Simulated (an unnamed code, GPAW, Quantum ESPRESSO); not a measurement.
## The valence band of TlCl as photoemission sees it

Wanted: projected DOS of TlCl, weighted into photoemission and X-ray emission spectra, at several levels of theory.

Main program and level: unnamed code, Quantum ESPRESSO 7.5 and GPAW 26.7.0; DFT, PBE, plane-wave PAW, default files, scalar-relativistic, in the first sound run; inputs show where later runs differ.

The database entry behind the starting cell differs from later determinations by our own check (0.1 to 0.3 % short, probably kX units), so it need not match the best structure at ambient conditions.

### 1. The structure

It takes space group Pm-3m (No. 221, cubic). Conventional cell: a = 3.834 Å, b = 3.834 Å, c = 3.834 Å, α = 90.00°, β = 90.00°, γ = 90.00°. Nearest to Tl lie 8 Cl at 3.32 Å. Nearest to Cl lie 8 Tl at 3.32 Å. Farther neighbours and most contacts between anions are not listed.

Coordinates:

```cif
data_structure
_symmetry_space_group_name_H-M 'P 1'
_symmetry_Int_Tables_number 1
_cell_length_a 3.8340
_cell_length_b 3.8340
_cell_length_c 3.8340
_cell_angle_alpha 90.000
_cell_angle_beta 90.000
_cell_angle_gamma 90.000
_cell_volume 56.36
loop_
_atom_site_label
_atom_site_type_symbol
_atom_site_fract_x
_atom_site_fract_y
_atom_site_fract_z
_atom_site_occupancy
Tl1 Tl 0.00000 0.00000 0.00000 1
Cl2 Cl 0.50000 0.50000 0.50000 1
```

### 2. The base run

First the ground state, then the DOS by atom and shell, which the cross sections turn into spectra. The DOS is taken on a denser mesh than the density.

input.yaml reads:

```yaml
crystal:
  lattice:
    - [3.834, 0.0, 0.0]
    - [0.0, 3.834, 0.0]
    - [0.0, 0.0, 3.834]
  atoms:
    - { symbol: Tl, position: [0.0, 0.0, 0.0] }
    - { symbol: Cl, position: [0.5, 0.5, 0.5] }
kpoints:
  mp_grid: { grid: [8, 8, 8] }
  band_path:
    path:
      - [[0.0, 0.0, 0.0], [0.0, 0.5, 0.0], [0.5, 0.5, 0.0], [0.0, 0.0, 0.0], [0.5, 0.5, 0.5], [0.0, 0.5, 0.0]]
      - [[0.5, 0.5, 0.5], [0.5, 0.5, 0.0]]
    npoints: 15
scf:
  occupations: { method: fermi_dirac, width: 0.02 }
  n_extra_bands: 8
hamiltonian:
  xc: pbe
  pseudopotentials: { kind: paw }
output:
  forces: true
  stress: true
  dos:
    projected: true
    de: 0.05
    e_range: [-28, 12]
    nscf_kmesh: { grid: [12, 12, 12] }
  fatbands: true
  write_density: true
  write_potential: true
  elf: true
  volumetric_format: npy
```

Started as:

```bash
> dft run input.yaml --threads 4 --pin off --max-ram 8192MiB --backend cpu --events-out ev --progress --plain --runs-dir out
```

Numbers of over 12 decimals in the logs are rounded to 6 here.

Log:

```text
scf.n_extra_bands = 8 over 10 filled bands (N_el = 20.0): the run solves 18 bands
Engine: dft, aarch64-unknown-linux-gnu
Pseudopotentials: kind: paw
Pseudopotential: Tl, paw, valence charge 13, recommended cutoff 420 eV (normal), Tl.paw
Pseudopotential: Cl, paw, valence charge 7, recommended cutoff 420 eV (normal), Cl.paw
Functional definition: PBE
  parameter kappa = 0.804
  parameter beta = 0.066725
  exchange = pbe_x(kappa = kappa, mu = beta*pi^2/3)
  correlation = pbe_c(beta = beta)
Crystal: 2 atoms, lattice volume = 56.358 Å³
Basis set: ecut = 420 eV, 1141 PW (Γ), exchange–correlation on 54×54×54 points (8 copies of the dense FFT grid, shifted against one another)
Bands: 18, of which v1, the nominal top of the filled ones, is band 10 counted from 1 (9 counted from 0)
Symmetry: 48 space group operations
Space group: Pm-3m (ITA 221), of the structure as read, at distance tolerance 3.8e-5 Å
k-points: 35 of 512
Non-local potential: Tl, projectors of the file, l = 0: 2, l = 1: 2, l = 2: 2, l = 3: 1
Non-local potential: Cl, projectors of the file, l = 0: 2, l = 1: 2, l = 2: 2
PAW form: soft (Blöchl's): semilocal exchange-correlation on the pseudo side does not see the compensation charge
PAW one-centre angular grid: Tl, 590 points (default); XC on 64 Gauss nodes
PAW one-centre angular grid: Cl, 110 points (default); XC on 64 Gauss nodes
Initial density: superposition of atomic densities (neutral atoms: chi_scale 0, normalization atom), corrected by the library's trained network
Initial wavefunctions: pseudopotential atomic-orbital guess
Functional: x = pbe(κ = 0.804, μ = 0.219515), c = pbe(β = 0.066725)
SCF iter   1: F=—  HF=-12525.598557 eV  |F-HF|=—  |Δ(HF+E_count)|=         —  Δρ=4.19e-4  dr2=1.27e-4  ethr=1.77e-3  ⟨swp⟩=7.4  Hψ=3418  notcnv=0  defer=2
preconditioner: auto → none  [insulator: Δε(μ)=2.064 eV  Ē_g=16.775 eV  σ=0.020 eV  W_gap=1.00  n_scr=6 (ndim 8)  ℏωp=22.1 eV  f_vac=0.000  D(μ)=0.00/eV (n_scr^D=0)  ε∞_Penn≈2.7]
SCF iter   2: F=—  HF=-12525.598593 eV  |F-HF|=—  |Δ(HF+E_count)|=   3.64e-5  Δρ=3.85e-4  dr2=1.42e-4  ethr=6.35e-7  ⟨swp⟩=2.9  Hψ=1453  notcnv=0  defer=59
SCF iter   3: F=—  HF=-12525.598568 eV  |F-HF|=—  |Δ(HF+E_count)|=   2.55e-5  Δρ=1.38e-4  dr2=6.35e-6  ethr=6.35e-7  ⟨swp⟩=2.0  Hψ=861  notcnv=0  defer=59
SCF iter   4: F=—  HF=-12525.598577 eV  |F-HF|=—  |Δ(HF+E_count)|=   8.67e-6  Δρ=8.16e-5  dr2=3.95e-6  ethr=3.18e-8  ⟨swp⟩=2.6  Hψ=879  notcnv=0  defer=59
SCF iter   5: F=—  HF=-12525.598581 eV  |F-HF|=—  |Δ(HF+E_count)|=   4.16e-6  Δρ=5.41e-5  dr2=2.91e-6  ethr=1.97e-8  ⟨swp⟩=2.0  Hψ=874  notcnv=0  defer=59
SCF iter   6: F=—  HF=-12525.598580 eV  |F-HF|=—  |Δ(HF+E_count)|=   7.28e-7  Δρ=2.21e-5  dr2=4.83e-7  ethr=1.45e-8  ⟨swp⟩=1.3  Hψ=562  notcnv=0  defer=59
SCF iter   7: F=-12525.598580 eV  HF=-12525.598580 eV  |F-HF|=2.34e-8  |Δ(HF+E_count)|=   1.39e-7  Δρ=5.67e-6  dr2=3.00e-8  ethr=5.00e-10  ⟨swp⟩=9.8  Hψ=3913  notcnv=0
SCF 1 converged in 7 iterations: F = -12525.598580 eV  dr2 = 3.00e-8
  greatest PAW one-centre occupation: 0.967 electrons in one spin orbital (limit 2), on the Tl atom at site 0 (counted from 0), in its partial waves of l = 2
NSCF: frozen V_eff on 92 k-points
NSCF: frozen V_eff on 84 k-points
SCF converged after 7 iterations
Free energy (F): -12525.598580 eV
Harris-Foulkes:  -12525.598580 eV  (|F-HF|=2.34e-8)
Internal energy: -12525.598580 eV  (E = F + TS)
E sigma→0 (E₀):  -12525.598580 eV
Fermi energy:    6.254136 eV
--- Per-component energies (eV) ---
  E_band       = -38.684095
  E_kinetic    = 492.401803
  E_local      = -1191.406079  (includes V_loc(G=0)·N_el)
  E_nonlocal   = 346.414092
  E_hartree    = 422.034477
  E_xc         = -338.476725
  E_vxc        = -264.500231  (∫ρ·V_xc dr)
  E_paw        = -10820.952421  (= ΣΔE_a)
  E_vpaw       = -265.660353  (= ΣTr[D̂ρ^β])
  E_aug_tail   = 0.000124  (compensation charges beyond the density's cutoff)
  E_ewald      = -1435.613851
  E_smearing   = -0.000000  (= −TS)
  E_closure    = 0.000000  (closes the sum)
  Σ components = -12525.598580   (vs F -12525.598580, Δ=0.00e0)
--- Forces (eV/Å), atoms counted from 1 ---
  atom   1  Tl    -0.00000000     0.00000000     0.00000000
  atom   2  Cl     0.00000000    -0.00000000    -0.00000000
  max |Σ_I F_I| component: 1.65e-29 eV/Å
--- Stress (GPa, compression-positive) ---
        1.287482      -0.000000       0.000000
       -0.000000       1.287482       0.000000
        0.000000       0.000000       1.287482
  P = ⅓ Tr σ = 1.2875 GPa (12.875 kbar)
--- Band table (eV; the first three rows and the last of 35) ---
  k-point 0: bands = [... 6 lower, 0.6617, 3.6822, 3.6822, 3.6822, 13.0059, 13.0059, 13.0343, 13.0343, ... 4 higher]
  k-point 1: bands = [... 6 lower, 0.5186, 3.7414, 3.7414, 3.8113, 11.4571, 12.8461, 12.8461, 13.0999, ... 4 higher]
  k-point 2: bands = [... 6 lower, 0.1926, 3.8896, 3.8896, 4.1931, 9.6520, 12.3939, 12.3939, 13.3663, ... 4 higher]
  k-point 34: bands = [... 6 lower, 3.0663, 3.1923, 3.1923, 3.1923, 7.7492, 7.7492, 7.7492, 18.0489, ... 4 higher]
```

The job ended after 2.3 s (4 threads of Arm Neoverse V2, shared host; peak memory 0.33 GiB; 6.9 s of CPU time).

In the SCF lines HF is the Harris–Foulkes energy and dr2 the Hartree energy of the density residual, in eV; the loop may stop once dr2 is under the threshold and the program's other checks hold. Hψ counts applications of the Hamiltonian.

Numbers from this step:

| Property | Result |
| --- | --- |
| free energy | -12525.5986 eV |
| Fermi energy | 6.254 eV |
| symmetry operations | 48 |
| pressure | 1.287 GPa |
| gap on the k-mesh | 2.075 eV |
| zero of energy | valence-band maximum |
| share of occupied states in no projected shell | 0.0014 of the occupied states in the window |
| gap on the path | 2.075 eV |
| least direct gap on the path | 2.075 eV |
| valence top on path | 0 eV |

Electronic bands along the path, in eV, zero at the valence-band maximum; v1 is the highest filled band, c1 the lowest empty one:

```csv
point,v4,v3,v2,v1,c1,c2,c3
Γ,-4.55,-1.53,-1.53,-1.53,7.79,7.79,7.82
0.47 of the way,-4.98,-1.35,-1.35,-1.09,4.67,7.24,7.24
X,-5.45,-1.10,-1.10,0.00,2.08,6.55,6.55
0.53 of the way,-4.79,-2.31,-1.14,-1.08,3.62,5.37,7.36
M,-3.36,-3.00,-3.00,-1.06,4.88,4.88,8.39
0.47 of the way,-4.86,-2.37,-1.18,-0.52,4.00,5.51,7.29
Γ,-4.55,-1.53,-1.53,-1.53,7.79,7.79,7.82
0.47 of the way,-4.69,-1.95,-1.95,-0.52,5.06,5.06,5.31
R,-2.15,-2.02,-2.02,-2.02,2.53,2.53,2.53
0.53 of the way,-4.45,-2.16,-1.56,-1.17,3.70,4.22,6.55
X,-5.45,-1.10,-1.10,0.00,2.08,6.55,6.55
jump to R,-2.15,-2.02,-2.02,-2.02,2.53,2.53,2.53
0.47 of the way,-2.83,-2.52,-2.52,-1.63,3.55,3.55,4.57
M,-3.36,-3.00,-3.00,-1.06,4.88,4.88,8.39
```

Of the projections kept (Tl s, Tl p, Tl d, Cl s, Cl p, not projected), the largest for each band there; the rest of the weight can lie on other orbitals:

```csv
point,v4,v3,v2,v1,c1,c2,c3
Γ,Tl s 0.91,Cl p 0.93,Cl p 0.93,Cl p 0.93,not projected 1.00,not projected 1.00,Tl p 0.92
X,Tl s 0.66,Cl p 0.99,Cl p 0.99,Cl p 0.66,Tl p 0.82,Tl p 0.92,Tl p 0.92
M,Tl s 0.99,Cl p 0.72,Cl p 0.72,Cl p 1.00,Tl p 0.71,Tl p 0.71,not projected 1.00
Γ,Tl s 0.91,Cl p 0.93,Cl p 0.93,Cl p 0.93,not projected 1.00,not projected 1.00,Tl p 0.92
R,Tl s 1.00,Cl p 0.98,Cl p 0.98,Cl p 0.98,Tl p 0.99,Tl p 0.99,Tl p 0.99
X,Tl s 0.66,Cl p 0.99,Cl p 0.99,Cl p 0.66,Tl p 0.82,Tl p 0.92,Tl p 0.92
```

The electronic bands as a text plot (rows in eV, shown from -8.0 to 8.1 only):

```
    7.7 |+++         +    ++   +++++
    7.1 |   +++   +++       +++  + +                 +++       +
    6.4 | +    ++++           +++   ++              +   ++    +
    5.7 |  +       +        ++ +     +++           +  ++
    5.1 |           ++++++++  +        ++++       +          +  +
    4.4 |   +        ++  ++  +           + +        ++      + ++
    3.7 |    +      +      ++             + +    +++++       +
    3.1 |     +    +                       ++++ +++   +   +++
    2.4 |      ++++                           +++      ++++
    1.7 |
    1.0 |
    0.4 |
   -0.3 |     *****         **        ***             ****
   -1.0 |   *********************   **   *          ******     **
   -1.6 |****     ** *    *   *********** ****   *******   ****
   -2.3 |           ***  *  **           *************    ****
   -3.0 |             ******                *    *          *****
   -3.6 |              ***                **      **            *
   -4.3 |**          **   **     ***     *          *
   -5.0 |  ****   ***       *****   *****            ***
   -5.7 |      ***                                      **
   -6.3 |
   -7.0 |
   -7.7 |
         Γ      X      M          Γ            R        X|R     M
```

The DOS has structure finer than the step of the table below, so its rows give means over 1 eV, whole bins alone (the curve runs from -15.2 to 13.0 eV). Peaks (eV: height): total -13.4: 7.26, -9.7: 58.5; Tl 5d -9.7: 58.1; Cl 3p -4.8: 0.585, -2.2: 2.50, -1.2: 4.05, -0.5: 1.82; Tl 6s -4.8: 1.85, -0.5: 0.576; Tl 6p -13.5: 0.768, -2.2: 0.473, 4.0: 1.73, 6.9: 2.20.

DOS against E, zero at the valence-band maximum; means over each step; values in states/eV/cell:

```csv
E (eV),total,Tl 5d,Cl 3p,Tl 6s,Tl 6p,Cl 3s
-14,0.933,0.00528,4.2e-4,0.0105,0.0949,0.821
-13,1.07,0.0127,3.3e-4,0.00113,0.0620,0.990
-12,0,0,0,0,0,0
-11,0,0,0,0,0,0
-10,10.0,9.94,0.0248,0.00510,0.0101,0.0190
-9,0,0,0,0,0,0
-8,0,0,0,0,0,0
-7,0,0,0,0,0,0
-6,8.4e-4,0,2.7e-4,5.5e-4,9.3e-6,0
-5,1.25,0.00669,0.298,0.800,0.109,0.0321
-4,0.593,0.00255,0.152,0.348,0.0869,0.00335
-3,0.546,0.00196,0.335,0.100,0.106,0.00153
-2,2.63,0.0140,2.14,0.175,0.277,0.0104
-1,2.63,0.00795,2.21,0.326,0.0633,0.00439
0,0.358,4.2e-4,0.256,0.0924,0.00638,0.00133
1,0,0,0,0,0,0
2,0.0214,0,0.00110,3.4e-4,0.0166,0.00272
3,0.589,7.6e-4,0.0532,0.0103,0.477,0.0297
4,1.69,0.00266,0.216,0.0391,1.30,0.0561
5,1.14,0.00179,0.138,0.0290,0.909,0.0108
6,1.02,0.00141,0.0739,0.0285,0.848,0.00627
7,1.41,7.1e-4,0.0567,0.0227,1.23,0.00320
8,0.199,0,0.00221,9.4e-4,0.121,1.0e-4
9,1.13,0,0.00384,3.0e-4,0.0264,3.1e-4
10,0.765,0,0.00350,1.5e-4,0.0125,3.5e-4
11,1.17,5.9e-5,0.00471,3.9e-4,0.0156,8.1e-4
12,2.41,9.8e-5,0.00856,0.00454,0.0426,0.00158
```

This run's widths, added to any smearing of the DOS itself: Gaussian 0.15 eV, Lorentzian 0.1 eV plus 0.05 an eV of depth. Intensity against binding energy, zero at the valence-band maximum; values in % of the maximum within 13 eV:

```csv
binding energy (eV),21.2 eV,100 eV,1486.7 eV,5950 eV,8047.8 eV
-1.0,0.773,0.221,0.125,0.114,0.120
-0.5,1.33,0.325,0.161,0.142,0.153
0.0,3.99,0.800,0.313,0.269,0.308
0.5,41.3,7.33,2.29,1.86,2.27
1.0,53.3,9.42,2.65,1.67,1.93
1.5,89.7,15.8,4.17,2.15,2.34
2.0,59.4,10.4,2.94,1.74,1.93
2.5,38.1,6.68,1.97,1.25,1.39
3.0,9.62,1.85,0.781,0.777,0.922
3.5,5.17,1.14,0.756,1.03,1.28
4.0,6.78,1.46,1.06,1.55,1.97
4.5,9.95,2.14,1.64,2.51,3.23
5.0,11.9,2.66,2.11,3.27,4.21
5.5,3.16,1.12,0.930,1.18,1.40
6.0,0.935,0.847,0.780,0.840,0.895
6.5,0.514,0.986,0.943,0.968,0.995
7.0,0.346,1.30,1.27,1.28,1.29
7.5,0.255,1.87,1.84,1.85,1.86
8.0,0.199,3.00,2.97,2.98,2.99
8.5,0.161,5.64,5.62,5.62,5.63
9.0,-,14.3,14.2,14.2,14.2
9.5,-,60.3,60.3,60.3,60.3
10.0,-,69.9,69.9,69.9,69.9
10.5,-,16.3,16.3,16.3,16.3
11.0,-,6.26,6.22,6.21,6.22
11.5,-,3.40,3.35,3.33,3.34
12.0,-,2.37,2.29,2.25,2.28
12.5,-,2.29,2.12,2.04,2.10
13.0,-,3.94,3.45,3.19,3.38
13.5,-,7.43,6.36,5.79,6.21
14.0,-,3.41,2.95,2.71,2.90
14.5,-,1.41,1.25,1.17,1.24
15.0,-,0.817,0.739,0.701,0.731
```

Maxima picked by a test of local sharpness, so broad peaks and shoulders can be missing; peaks within 0.45 eV of a curve's cut are left out. Valence peaks, by row:

```csv
photon energy (eV),binding energy (eV),height (% of the maximum within 13 eV),main shell,its share (%)
21.2,4.862,13.37,Cl 3p,77.91
21.2,1.312,100,Cl 3p,98.71
21.2,0.5124,43.97,Cl 3p,97.19
100,13.46,7.528,Cl 3s,88.31
100,9.762,100,Tl 5d,99.67
100,1.312,17.58,Cl 3p,97.43
100,0.5124,7.795,Cl 3p,95.11
1487,13.46,6.439,Cl 3s,85.81
1487,9.762,100,Tl 5d,99.81
1487,1.312,4.516,Cl 3p,84.55
5950,13.46,5.861,Cl 3s,82.81
5950,9.762,100,Tl 5d,99.83
8048,13.46,6.288,Cl 3s,83.17
8048,9.762,100,Tl 5d,99.81
8048,4.862,4.787,Tl 6s,80.7
```

Shapes are the site's partial DOS without matrix elements, which overweights lines from ligand s bands. Table of intensity by emission energy less the core level's binding energy, zero at the valence-band maximum; read off at these points; values in % of the unpolarised maximum:

```csv
emission energy less the core level's binding energy (eV),Cl K-beta,"Cl L2,3"
-15.00,0.193,8.12
-14.50,0.213,18.1
-14.00,0.239,52.7
-13.50,0.266,99.3
-13.00,0.289,55.3
-12.50,0.317,18.8
-12.00,0.359,8.36
-11.50,0.420,4.70
-11.00,0.523,3.07
-10.50,0.729,2.34
-10.00,1.06,2.54
-9.50,1.09,2.16
-9.00,0.923,1.19
-8.50,0.917,0.844
-8.00,1.03,0.672
-7.50,1.25,0.563
-7.00,1.60,0.490
-6.50,2.23,0.450
-6.00,3.58,0.476
-5.50,6.92,0.900
-5.00,11.7,2.70
-4.50,12.9,1.94
-4.00,12.4,0.673
-3.50,14.8,0.364
-3.00,26.9,0.353
-2.50,53.8,0.736
-2.00,81.4,0.975
-1.50,99.5,0.664
-1.44,99.9,0.621
-1.00,80.8,0.458
-0.50,48.0,0.508
0.00,21.2,0.188
0.50,9.13,0.113
1.00,5.16,0.0996
```

Window up to 13.0 eV. Shell moments, by row:

```csv
element,shell,occupied states an atom,centre of occupied part (eV),rms width of occupied part (eV),centre up to the window's top (eV),rms width up to the window's top (eV)
Tl,6s,1.86,-3.511,1.899,-2.897,2.95
Tl,6p,0.8149,-4.969,4.392,3.956,4.238
Tl,5d,9.992,-9.76,0.4571,-9.748,0.6129
Cl,3s,1.884,-13.18,1.667,-12.2,4.341
Cl,3p,5.42,-1.851,1.18,-1.208,2.345
```

Shapes are the site's partial DOS without matrix elements, which overweights lines from ligand s bands. Emission peaks, by row:

```csv
line,energy (eV),height (%)
Cl K-beta,-4.662,13.01
Cl K-beta,-1.462,100
"Cl L2,3",-13.51,100
```

Electrostatic potential energy in the ac plane at fractional y = 0.000, with atoms of Tl within 0.2 Å of it. With pseudopotentials it is smooth inside the atoms' cores, unlike the true potential.

Values in eV, 14 rows by 14 columns, each cell a mean:
```
-36 -39 -36 -17   0   6   8   9   8   5  -3 -24 -39 -38
-40 -38 -28  -9   3   7   9   9   8   6   1 -14 -33 -39
-27 -22 -10   1   6   8   9  10   9   8   5  -2 -14 -24
 -5  -2   2   5   8   9  10  10  10   9   7   5   1  -3
  4   5   7   8   9  10  10  11  10  10   9   8   6   5
  8   8   9   9  10  11  11  11  11  10  10   9   8   8
  8   9   9  10  10  11  11  11  11  11  10  10   9   9
  8   8   9   9  10  11  11  11  11  10  10   9   9   8
  6   6   7   9   9  10  11  11  11  10   9   8   7   6
 -1   1   4   6   8   9  10  10  10   9   8   6   3   0
-20 -16  -5   2   6   9   9  10   9   8   5   1  -9 -17
-38 -35 -22  -5   4   7   9   9   9   7   2 -10 -28 -36
-38 -39 -35 -16   1   6   8   9   8   5  -2 -22 -38 -39
-34 -38 -38 -20  -1   6   8   8   8   4  -5 -27 -40 -36
```
Columns run along a (3.8 Å; values clipped at the 3rd and 97th percentile), rows up along c (3.8 Å). Atoms in or near the plane, at fractional coordinates: Tl at (0.00, 0.00).

Valence density in the ac plane at fractional y = 0.000, with atoms of Tl within 0.2 Å of it. It is the smooth field of the valence electrons, not physical close to the nuclei.

Ten steps, logarithmic in the rise over the least value, from '_' (0.0 e/Å³) to '@' (8.3 e/Å³), each cell a mean:
```
@@%%##++--..______::==**%%@@
%%##**==::..______..--++##%%
****==--..________..::--++**
==----::..__________..::--==
::::..________________....::
____________________________
____________________________
____________________________
......__________________....
----::..____________....::--
++++==--..__________::--==++
####**==::..______..--==**##
@@%%##++--..______::--**##%%
@@@@##++--..______::==**%%@@
```
Columns run along a (3.8 Å), rows up along c (3.8 Å). Atoms in or near the plane, at fractional coordinates: Tl at (0.00, 0.00).

ELF in the ac plane at fractional y = 0.000, with atoms of Tl within 0.2 Å of it. It is the smooth field of the valence electrons, not physical close to the nuclei.

Ten even steps from '0' (0.02) to '9' (0.43), each cell a mean:
```
01698510269940
35997410158984
99985200036899
99763000014689
76521000001356
22100000000012
00000000000000
11000000000011
55310000000245
88752000013578
99975100026899
57997300157996
01798510269951
30598510279930
```
Columns run along a (3.8 Å), rows up along c (3.8 Å). Atoms in or near the plane, at fractional coordinates: Tl at (0.00, 0.00).

The spectra weight each projected shell by its atomic cross section (Dirac–Hartree–Slater) and angular factor, for unpolarised light with the analyser at 60° from the beam. Broadening, on top of any smearing of the DOS itself: a Gaussian of 0.15 eV and a Lorentzian of 0.1 eV plus 0.05 times the binding energy (full widths), Fermi edge at 300 K. Curves are cut 10 eV under the photon energy, above any shell that the free atom's threshold puts out of reach, or at the lower edge of the window: 8.8 eV at 21.2 eV, 15.3 eV at 100 eV, 15.3 eV at 1486.7 eV, 15.3 eV at 5950 eV and 15.3 eV at 8047.8 eV. Dipole terms alone, which is rough above 3 keV; no background, satellites or final-state effects.

How the area divides among the shells (%):

```csv
shell,21.2 eV,100 eV,1486.7 eV,5950 eV,8047.8 eV
Tl 6s,2.4,0.6,2.1,4.9,6.6
Tl 6p,2.5,0.2,0.4,0.9,1.1
Tl 5d,0.0,72.1,85.6,87.1,85.2
Cl 3s,0.0,6.5,6.4,5.7,6.1
Cl 3p,95.1,20.6,5.4,1.4,1.1
```

Cross sections used, in Mb an electron:

```csv
shell,21.2 eV,100 eV,1486.7 eV,5950 eV,8047.8 eV
Tl 6s,0.21,0.013,4.1e-4,3.9e-5,2.2e-5
Tl 6p,0.60,0.0094,1.9e-4,1.6e-5,8.7e-6
Tl 5d,-,0.28,0.0032,1.3e-4,5.6e-5
Cl 3s,-,0.13,0.0012,4.5e-5,2.0e-5
Cl 3p,2.7,0.15,3.8e-4,4.0e-6,1.4e-6
```

At this level the gap is 2.08 eV on the path.

[end of part 1 of 7]

[Logs are printed without paths, hosts, clocks, repeated set-up lines and the standing remarks that a program may print on its own settings, such as how far it seeks lower states.]

[Hosts, paths, dates, database ids (printed as entryN), source tags and the programs' standing remarks are cut or masked in the printed files.]

[Maps of the electrostatic potential energy from the unnamed code leave out the sawtooth potential of an applied field or a dipole correction, so their vacuum need not be flat; work functions include it.]

[Peak lists hold at most the 14 tallest peaks of each spectrum; further lines can be left out.]
